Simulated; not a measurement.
# ε∞ of BN (P6_3/mmc): meshes, functionals and mistakes, part 2 of 2

Aim: ε∞ of BN (P6_3/mmc) over meshes, functionals and two methods.

Linear response on several functionals, plane waves, PAW.

So far. Step 2 (Perturbation theory, PBE, 6×6×2): One over ε∞ averages 0.27, near the quarter of exact exchange in PBE0.

The database entry behind the starting cell differs from later determinations by our own check (about 0.3 % short, minor phase), so it need not match the best structure at ambient conditions.

In doubt: masses and optical values from hybrid runs of this build are listed as unsure (step 13), which bears on optical spectra.

## (8) Sum over states, PBE, 6×6×2

This step: independent-particle optics on PBE, plane waves, PAW.

Contents of input.yaml:

```yaml
crystal:
  lattice:
    - [2.49824, 0.0, 0.0]
    - [-1.24912, 2.1635393048, 0.0]
    - [0.0, 0.0, 6.6357]
  atoms:
    - { symbol: B, position: [0.3333333333, 0.6666666667, 0.25] }
    - { symbol: B, position: [0.6666666667, 0.3333333333, 0.75] }
    - { symbol: "N", position: [0.3333333333, 0.6666666667, 0.75] }
    - { symbol: "N", position: [0.6666666667, 0.3333333333, 0.25] }
kpoints:
  mp_grid: { grid: [6, 6, 2] }
hamiltonian:
  xc: pbe
scf:
  occupations: { method: fixed }
  n_extra_bands: 24
output:
  optics: { e_range: [0, 30], de: 0.1, sigma: 0.2 }
```

The run is started by

```
> dft run input.yaml --threads 2 --pin off --max-ram 92160MiB --backend cuda --events-out ev --progress --plain --runs-dir out --devices 1 --max-vram 13GiB  # rebuilt from the run's record
```

Numbers of over 12 decimals in the logs are rounded to 6 here.

Output:

```text
[...]
GPUs: using 1 of 1 available (devices: 1).
[...]
GPU FFT provider: cuFFT
GPU libraries: cuBLAS 13.8.2, cuFFT 12.4.0, cuSOLVER 12.3.4
Crystal: 4 atoms, lattice volume = 35.866 Å³
Basis set: ecut = 420 eV, 689 PW (Γ)
Bands: 32, of which v1, the nominal top of the filled ones, is band 8 counted from 1 (7 counted from 0)
Symmetry: 24 space group operations
[...]
k-points: 14 of 72
[...]
GPU buffer pool allocated for 14580 grid points (all kernels)
[...]
SCF iter   1: F=—  HF=-1084.798424 eV  |F-HF|=—  |Δ(HF+E_count)|=         —  Δρ=1.42e-3  dr2=2.06e-4  ethr=1.77e-3  ⟨swp⟩=4.0  Hψ=1547  notcnv=0  defer=293
[...]
SCF iter   8: F=-1084.800582 eV  HF=-1084.800582 eV  |F-HF|=6.82e-13  |Δ(HF+E_count)|=  2.50e-11  Δρ=1.08e-7  dr2=1.51e-12  ethr=1.00e-12  ⟨swp⟩=7.3  Hψ=2525  notcnv=0
SCF 1 converged in 8 iterations: F = -1084.800582 eV  dr2 = 1.51e-12
[...]
Optics k sum: 0 of 14 k-points
Optics k sum: 1 of 14 k-points
[...]
Optics k sum: 14 of 14 k-points
[...]
SCF converged after 8 iterations
Free energy (F): -1084.800582 eV
[...]
Internal energy: -1084.800582 eV  (E = F + TS)
E sigma→0 (E₀):  -1084.800582 eV
Fermi energy:    4.793335 eV
[...]
--- Band table (eV; the first three rows and the last of 14) ---
  k-point 0: bands = [... 4 lower, 3.4732, 3.4732, 3.5104, 3.5104, 10.0615, 15.1429, 16.4280, 16.4280, ... 20 higher]
  k-point 1: bands = [... 4 lower, 3.4913, 3.4913, 3.4913, 3.4913, 12.4366, 12.4366, 16.4887, 16.4887, ... 20 higher]
  k-point 2: bands = [... 4 lower, 1.4918, 1.5314, 2.5720, 2.6205, 10.9622, 14.6551, 15.8675, 15.9998, ... 20 higher]
  k-point 13: bands = [... 4 lower, -2.3632, -2.3632, 4.7933, 4.7933, 9.4570, 9.4570, 16.8382, 16.8382, ... 20 higher]
```

It took 6.7 s on 1 × NVIDIA H100 80GB HBM3 (shared by 6 runs) with 2 threads of AMD EPYC 7R13 (Zen 3), shared host; peak memory 0.95 GiB; 8.7 s of CPU time.

Numbers from this step:

- ε∞ without local fields (xx, yy, zz): 4.839, 4.839, 3.018
- electrons in the f-sum (xx, yy, zz): 13.35, 13.35, 12.27
- bands in the explicit sum (the static value is completed to all bands): 32

The sum gives ε∞ = 4.84 and 3.02 without local fields.

The ε₂ has structure finer than the step of the table below, so its rows give means over 1 eV, whole bins alone (the curve runs from 0 to 30 eV). Peaks (eV: height): xx=yy 5.7: 13.6, 14.1: 9.32; zz 5.0: 1.34, 10.0: 7.75, 13.6: 5.94, 18.3: 1.65.

Independent particles, no local fields, Gaussian width 0.2 eV. Table of ε₂ by photon energy; means over each step:

```
photon energy (eV)   xx=yy      zz
                 3       0       0
                 4  0.0530  0.0134
                 5    6.29    1.07
                 6    9.80   0.829
                 7    3.10   0.468
                 8    1.47   0.334
                 9   0.855   0.662
                10   0.597    6.21
                11   0.663    4.31
                12   0.694    2.49
                13    3.95    3.45
                14    8.38    4.30
                15    5.31    1.34
                16    3.46   0.737
                17    2.79   0.595
                18    2.18    1.18
                19    1.65    1.20
                20    1.33    1.14
                21    1.09   0.848
                22   0.832   0.495
                23   0.683   0.685
                24   0.547   0.777
                25   0.449   0.626
                26   0.409   0.826
                27   0.301   0.939
                28   0.301   0.910
                29   0.195   0.595
```

## (9) Sum over states, PBE, 12×12×4

input.yaml, as its differences from that of step 8:

```diff
@@ -11,3 +11,3 @@
 kpoints:
-  mp_grid: { grid: [6, 6, 2] }
+  mp_grid: { grid: [12, 12, 4] }
 hamiltonian:
```

Output:

```text
[...]
GPUs: using 1 of 1 available (devices: 1).
[...]
GPU FFT provider: cuFFT
GPU libraries: cuBLAS 13.8.2, cuFFT 12.4.0, cuSOLVER 12.3.4
Crystal: 4 atoms, lattice volume = 35.866 Å³
Basis set: ecut = 420 eV, 689 PW (Γ)
Bands: 32, of which v1, the nominal top of the filled ones, is band 8 counted from 1 (7 counted from 0)
Symmetry: 24 space group operations
[...]
k-points: 57 of 576
[...]
--- Band table (eV; the first three rows and the last of 57) ---
  k-point 0: bands = [... 4 lower, 3.4723, 3.4723, 3.5094, 3.5094, 10.0609, 15.1421, 16.4271, 16.4271, ... 20 higher]
  k-point 1: bands = [... 4 lower, 3.4778, 3.4778, 3.5036, 3.5036, 10.7628, 14.2440, 16.4450, 16.4450, ... 20 higher]
  k-point 2: bands = [... 4 lower, 3.4903, 3.4903, 3.4903, 3.4903, 12.4360, 12.4360, 16.4878, 16.4878, ... 20 higher]
  k-point 56: bands = [... 4 lower, -2.3641, -2.3641, 4.7929, 4.7929, 9.4565, 9.4565, 16.8378, 16.8378, ... 20 higher]
[key lines of the parts left out:]
SCF converged after 8 iterations
Free energy (F): -1084.801869 eV
Fermi energy:    4.792870 eV
```

Elapsed: 21 s, on 1 × NVIDIA H100 80GB HBM3 (shared by 6 runs) with 2 threads; peak memory 1.1 GiB; 40 s of CPU time.

Numbers from this step:

- ε∞ without local fields (xx, yy, zz): 4.838, 4.838, 3.018
- electrons in the f-sum (xx, yy, zz): 13.34, 13.34, 12.26
- bands in the explicit sum (the static value is completed to all bands): 32

The sum gives ε∞ = 4.84 and 3.02 without local fields.

The ε₂ has structure finer than the step of the table below, so its rows give means over 1 eV, whole bins alone (the curve runs from 0 to 30 eV). Peaks (eV: height): xx=yy 5.7: 13.6, 14.1: 9.31; zz 5.0: 1.33, 10.0: 7.79, 13.6: 5.94, 18.3: 1.66.

Independent particles, no local fields, Gaussian width 0.2 eV. The ε₂ by photon energy; means over each step:

```
photon energy (eV)   xx=yy      zz
                 3       0       0
                 4  0.0531  0.0135
                 5    6.29    1.06
                 6    9.81   0.829
                 7    3.09   0.467
                 8    1.47   0.333
                 9   0.854   0.657
                10   0.596    6.22
                11   0.664    4.31
                12   0.692    2.49
                13    3.95    3.45
                14    8.39    4.30
                15    5.31    1.34
                16    3.46   0.735
                17    2.79   0.594
                18    2.18    1.18
                19    1.65    1.20
                20    1.33    1.14
                21    1.08   0.847
                22   0.833   0.495
                23   0.683   0.684
                24   0.547   0.778
                25   0.449   0.625
                26   0.409   0.826
                27   0.301   0.939
                28   0.301   0.911
                29   0.195   0.595
```

## (10) Sum over states, PBE, 18×18×6

input.yaml, as its differences from that of step 9:

```diff
@@ -11,3 +11,3 @@
 kpoints:
-  mp_grid: { grid: [12, 12, 4] }
+  mp_grid: { grid: [18, 18, 6] }
 hamiltonian:
```

Output:

```text
[...]
GPUs: using 1 of 1 available (devices: 1).
[...]
GPU FFT provider: cuFFT
GPU libraries: cuBLAS 13.8.2, cuFFT 12.4.0, cuSOLVER 12.3.4
Crystal: 4 atoms, lattice volume = 35.866 Å³
Basis set: ecut = 420 eV, 689 PW (Γ)
Bands: 32, of which v1, the nominal top of the filled ones, is band 8 counted from 1 (7 counted from 0)
Symmetry: 24 space group operations
[...]
k-points: 148 of 1944
[...]
--- Band table (eV; the first three rows and the last of 148) ---
  k-point 0: bands = [... 4 lower, 3.4723, 3.4723, 3.5094, 3.5094, 10.0609, 15.1421, 16.4271, 16.4271, ... 20 higher]
  k-point 1: bands = [... 4 lower, 3.4748, 3.4748, 3.5070, 3.5070, 10.3843, 14.7085, 16.4351, 16.4351, ... 20 higher]
  k-point 2: bands = [... 4 lower, 3.4817, 3.4817, 3.4997, 3.4997, 11.2516, 13.6835, 16.4575, 16.4575, ... 20 higher]
  k-point 147: bands = [... 4 lower, -2.3641, -2.3641, 4.7929, 4.7929, 9.4565, 9.4565, 16.8378, 16.8378, ... 20 higher]
[key lines of the parts left out:]
SCF converged after 8 iterations
Free energy (F): -1084.801907 eV
Fermi energy:    4.832211 eV
```

Run time: 18 s. Hardware: 1 × NVIDIA H100 80GB HBM3 (shared by 6 runs) with 2 threads; peak memory 1.3 GiB.

This step gave:

| Item | Value |
| --- | --- |
| ε∞ without local fields (xx, yy, zz) | 4.838, 4.838, 3.019 |
| electrons in the f-sum (xx, yy, zz) | 13.34, 13.34, 12.26 |
| bands in the explicit sum (the static value is completed to all bands) | 32 |

The sum gives ε∞ = 4.84 and 3.02 without local fields.

## (11) A faulty input

input.yaml, as its differences from that of step 10:

```diff
@@ -11,3 +11,3 @@
 kpoints:
-  mp_grid: { grid: [18, 18, 6] }
+  mp_grid: { grid: [2, 2, 2] }
 hamiltonian:
```

Output:

```text
[...]
GPUs: using 1 of 1 available (devices: 1).
[...]
GPU FFT provider: cuFFT
GPU libraries: cuBLAS 13.8.2, cuFFT 12.4.0, cuSOLVER 12.3.4
Crystal: 4 atoms, lattice volume = 35.866 Å³
Basis set: ecut = 420 eV, 689 PW (Γ)
Bands: 32, of which v1, the nominal top of the filled ones, is band 8 counted from 1 (7 counted from 0)
Symmetry: 24 space group operations
[...]
k-points: 4 of 8
[...]
GPU buffer pool allocated for 14580 grid points (all kernels)
[...]
SCF iter   1: F=—  HF=-1081.812329 eV  |F-HF|=—  |Δ(HF+E_count)|=         —  Δρ=2.75e-2  dr2=2.42e-1  ethr=1.77e-3  ⟨swp⟩=4.0  Hψ=423  notcnv=0  defer=86
[...]
SCF iter   8: F=-1081.746468 eV  HF=-1081.746468 eV  |F-HF|=2.27e-13  |Δ(HF+E_count)|=  8.09e-11  Δρ=5.50e-8  dr2=7.47e-13  ethr=1.00e-12  ⟨swp⟩=7.0  Hψ=774  notcnv=0
SCF 1 converged in 8 iterations: F = -1081.746468 eV  dr2 = 7.47e-13
[...]
Optics k sum: 0 of 4 k-points
Optics k sum: 1 of 4 k-points
[...]
Optics k sum: 4 of 4 k-points
[...]
SCF converged after 8 iterations
Free energy (F): -1081.746468 eV
[...]
Internal energy: -1081.746468 eV  (E = F + TS)
E sigma→0 (E₀):  -1081.746468 eV
Fermi energy:    4.735216 eV
[...]
--- Band table (eV) ---
  k-point 0: bands = [... 4 lower, 3.8759, 3.8759, 3.9152, 3.9152, 10.1638, 15.4910, 16.5942, 16.5942, ... 20 higher]
  k-point 1: bands = [... 4 lower, 3.8950, 3.8950, 3.8950, 3.8950, 12.6328, 12.6328, 16.6570, 16.6570, ... 20 higher]
  k-point 2: bands = [... 4 lower, 0.9825, 1.0501, 3.6417, 4.7352, 9.1626, 10.6253, 14.5641, 15.0160, ... 20 higher]
  k-point 3: bands = [... 4 lower, 1.0157, 1.0157, 4.2052, 4.2052, 9.6603, 9.6603, 14.9748, 14.9748, ... 20 higher]
```

The job ended after 3.9 s (1 × NVIDIA H100 80GB HBM3 (shared by 6 runs) with 2 threads; peak memory 0.93 GiB).

The run ended normally, though the input holds a fault or crude settings.

The fault: optics on a mesh far too coarse. So few points give a rough density and misweigh the transitions near the gap.

## (12) A faulty input

This step: dielectric response by perturbation theory, PBE, plane waves, PAW.

input.yaml, the sections that differ from step 11:

```yaml
kpoints:
  mp_grid: { grid: [1, 1, 1] }
scf:
  occupations: { method: fixed }
dielectric:
  field_mesh: kpoints
# crystal, hamiltonian: as in step 11
# output: removed
```

Output:

```text
GPUs: using 1 of 1 available (devices: 1).
[...]
GPU FFT provider: cuFFT
GPU libraries: cuBLAS 13.8.2, cuFFT 12.4.0, cuSOLVER 12.3.4
Crystal: 4 atoms, lattice volume = 35.866 Å³
Basis set: ecut = 420 eV, 689 PW (Γ), exchange–correlation on 36×36×96 points (8 copies of the dense FFT grid, shifted against one another)
Bands: 12, of which v1, the nominal top of the filled ones, is band 8 counted from 1 (7 counted from 0)
Symmetry: 24 space group operations
k-points: 1
[...]
GPU buffer pool allocated for 15552 grid points (all kernels)
[...]
SCF iter   1: F=—  HF=-1072.579207 eV  |F-HF|=—  |Δ(HF+E_count)|=         —  Δρ=1.17e-1  dr2=1.54e0  ethr=1.77e-3  ⟨swp⟩=5.0  Hψ=61  notcnv=0  defer=1
[...]
SCF iter   8: F=-1072.307611 eV  HF=-1072.307611 eV  |F-HF|=3.87e-12  |Δ(HF+E_count)|=   1.84e-9  Δρ=2.76e-7  dr2=1.30e-11  ethr=1.00e-12  ⟨swp⟩=3.0  Hψ=52  notcnv=0
SCF 1 converged in 8 iterations: F = -1072.307611 eV  dr2 = 1.30e-11
[...]
DFPT response loops at Γ: preconditioner auto → none (the input reference at scf.mixing.eps_inf says where Resta's filter doesn't serve); β = 0.50; Broyden in place of MSR1
[...]
SCF converged after 8 iterations
Free energy (F): -1072.307611 eV
[...]
Internal energy: -1072.307611 eV  (E = F + TS)
E sigma→0 (E₀):  -1072.307611 eV
Fermi energy:    4.291909 eV
[...]
--- Band table (eV) ---
  k-point 0: bands = [... 4 lower, 4.2505, 4.2505, 4.2919, 4.2919, 10.0480, 15.4437, 16.9499, 16.9499]
[...]
ε∞ (high-frequency dielectric tensor):
        2.391161    -0.000000    -0.000000
       -0.000000     2.391161     0.000000
       -0.000000     0.000000     2.551565
  Born effective charges Z* (e; rows j = field, columns β = displacement):
    site 0:
         2.63055   -0.00000   -0.00000
         0.00000    2.63055    0.00000
         0.00000    0.00000    0.25739
    site 1:
         2.63055   -0.00000   -0.00000
         0.00000    2.63055    0.00000
[...]
site 2:
[...]
-0.00000   -0.00000   -0.25739
    site 3:
        -2.63055    0.00000    0.00000
        -0.00000   -2.63055   -0.00000
        -0.00000   -0.00000   -0.25739
  Z* charge neutrality: 9.770e-6 e pre-enforcement
[...]
```

The job ended after 2.2 s (1 × NVIDIA H100 80GB HBM3 (shared by 6 runs) with 2 threads; peak memory 0.91 GiB).

The run ended normally, though the input holds a fault or crude settings.

The fault: perturbation theory at the zone centre alone. One point can't sample the zone of a small cell, so density and response are both far off.

## (13) Sum over states, HSE06, 9×9×4

The independent-particle spectrum shows where the oscillator strength lies, before excitons and local fields.

This step: independent-particle optics on HSE06, plane waves, PAW.

input.yaml, as its differences from that of step 12:

```diff
@@ -11,8 +11,9 @@
 kpoints:
-  mp_grid: { grid: [1, 1, 1] }
+  mp_grid: { grid: [9, 9, 4] }
 hamiltonian:
-  xc: pbe
+  xc: hse06
 scf:
   occupations: { method: fixed }
-dielectric:
-  field_mesh: kpoints
+  n_extra_bands: 13
+output:
+  optics: { e_range: [0, 30], de: 0.1, sigma: 0.2 }
```

Output:

```text
[...]
GPUs: using 1 of 1 available (devices: 1).
[...]
davidson cushion auto → on  (no smearing: the cushion is to keep the highest requested band from converging to the state above it; pin scf.eigensolver.cushion to override)
[...]
GPU FFT provider: cuFFT
GPU libraries: cuBLAS 13.8.2, cuFFT 12.4.0, cuSOLVER 12.3.4
Crystal: 4 atoms, lattice volume = 35.866 Å³
Basis set: ecut = 420 eV, 689 PW (Γ)
[...]
Fermi energy:    3.978510 eV
[...]
--- Band table (eV; the first three rows and the last of 36) ---
  k-point 0: bands = [... 4 lower, 2.4069, 2.4069, 2.4480, 2.4480, 10.4187, 16.0517, 17.3573, 17.3573, ... 9 higher]
  k-point 1: bands = [... 4 lower, 2.4130, 2.4130, 2.4417, 2.4417, 11.1697, 14.9974, 17.3776, 17.3776, ... 9 higher]
  k-point 2: bands = [... 4 lower, 2.4271, 2.4271, 2.4271, 2.4271, 12.9834, 12.9834, 17.4262, 17.4262, ... 9 higher]
  k-point 35: bands = [... 4 lower, -3.9843, -3.9843, 3.9785, 3.9785, 10.0527, 10.0527, 17.3107, 17.3107, ... 9 higher]
[key lines of the parts left out:]
Free energy (F): -1085.040470 eV
```

Run time: 14 s. Hardware: 1 × NVIDIA H100 80GB HBM3 (shared by 6 runs) with 2 threads; peak memory 1.5 GiB.

Numbers from this step:

```
ε∞ without local fields (xx, yy, zz)                                   : 3.923, 3.923, 2.577
electrons in the f-sum (xx, yy, zz)                                    : 13.47, 13.47, 9.742
bands in the explicit sum (the static value is completed to all bands) : 21
```

The sum gives ε∞ = 3.92 and 2.58 without local fields.

## (14) The values together

Times are wall times on 1 × NVIDIA H100 80GB HBM3 (shared by 6 runs) with 2 threads of AMD EPYC 7R13 (Zen 3), shared host, good to a factor of about two.

```
                                                                           run  ε∞, low  middle  high  mean   time
                                               perturbation theory, PBE, 6×6×2     2.67    4.64  4.64  3.98  4.3 s
                                             perturbation theory, PBE, 12×12×4     2.69    4.74  4.74  4.05   11 s
                                             perturbation theory, PBE, 18×18×6     2.69    4.74  4.74  4.06   42 s
                      perturbation theory, LDA, 9×9×4 (response on 400 points)     2.75    4.83  4.83  4.14   17 s
                   perturbation theory, PBEsol, 9×9×4 (response on 400 points)     2.74    4.80  4.80  4.12   15 s
                      perturbation theory, PBE, 9×9×4 (response on 400 points)     2.69    4.74  4.74  4.06   14 s
                                                   sum over states, PBE, 6×6×2     3.02    4.84  4.84  4.23  6.7 s
                                                 sum over states, PBE, 12×12×4     3.02    4.84  4.84  4.23   21 s
                                                 sum over states, PBE, 18×18×6     3.02    4.84  4.84  4.23   18 s
                 sum over states, PBE, 2×2×2 (optics on a mesh far too coarse)     3.15    5.18  5.18  4.50  3.9 s
perturbation theory, PBE, 1×1×1 (perturbation theory at the zone centre alone)     2.39    2.39  2.55  2.44  2.2 s
                                                 sum over states, HSE06, 9×9×4     2.58    3.92  3.92  3.47   14 s
```

## (15) Summary of results

```
perturbation theory, PBE, 18×18×6                           : 2.69, 4.74, 4.74
sum over states, PBE, 18×18×6                               : 3.02, 4.84, 4.84
perturbation theory, LDA, 9×9×4 (response on 400 points)    : 2.75, 4.83, 4.83
perturbation theory, PBEsol, 9×9×4 (response on 400 points) : 2.74, 4.80, 4.80
perturbation theory, PBE, 9×9×4 (response on 400 points)    : 2.69, 4.74, 4.74
sum over states, HSE06, 9×9×4                               : 2.58, 3.92, 3.92
```

**Reading.** By perturbation theory the mean goes from 3.98 on 6×6×2 to 4.06 on 18×18×6; the last step moves it by 0.1 %. By sum over states the mean goes from 4.23 on 6×6×2 to 4.23 on 18×18×6; the last step moves it by 0.0 %. The program integrates within each cell of the mesh, so this is no plain sum over the typed points. On 9×9×4 the functionals give 4.14 (LDA), 4.12 (PBEsol) and 4.06 (PBE). The sum over HSE06 states gives 3.47; its wider gap lowers the response. Faulty inputs that left ε∞ within 3 % of the sound run are not shown: four empty bands in the optics and cutoff far too low. Perturbation theory holds local fields and the xc kernel, the sum over states neither; ions are clamped in both.

[Paths, hosts, dates, memory and timing lines, banners, echoed tables and standing remarks are left out of the program output.]

[Logs are printed without paths, hosts, clocks, repeated set-up lines and the standing remarks that a program may print on its own settings, such as how far it seeks lower states.]

[Runs of the session that timed out or met a known fault of the program may be left out.]

[Cells called generated may have been cut or substituted from an entry of the Crystallography Open Database or the Materials Project.]

[Hosts, paths, dates, database ids (printed as entryN), source tags and the programs' standing remarks are cut or masked in the printed files.]
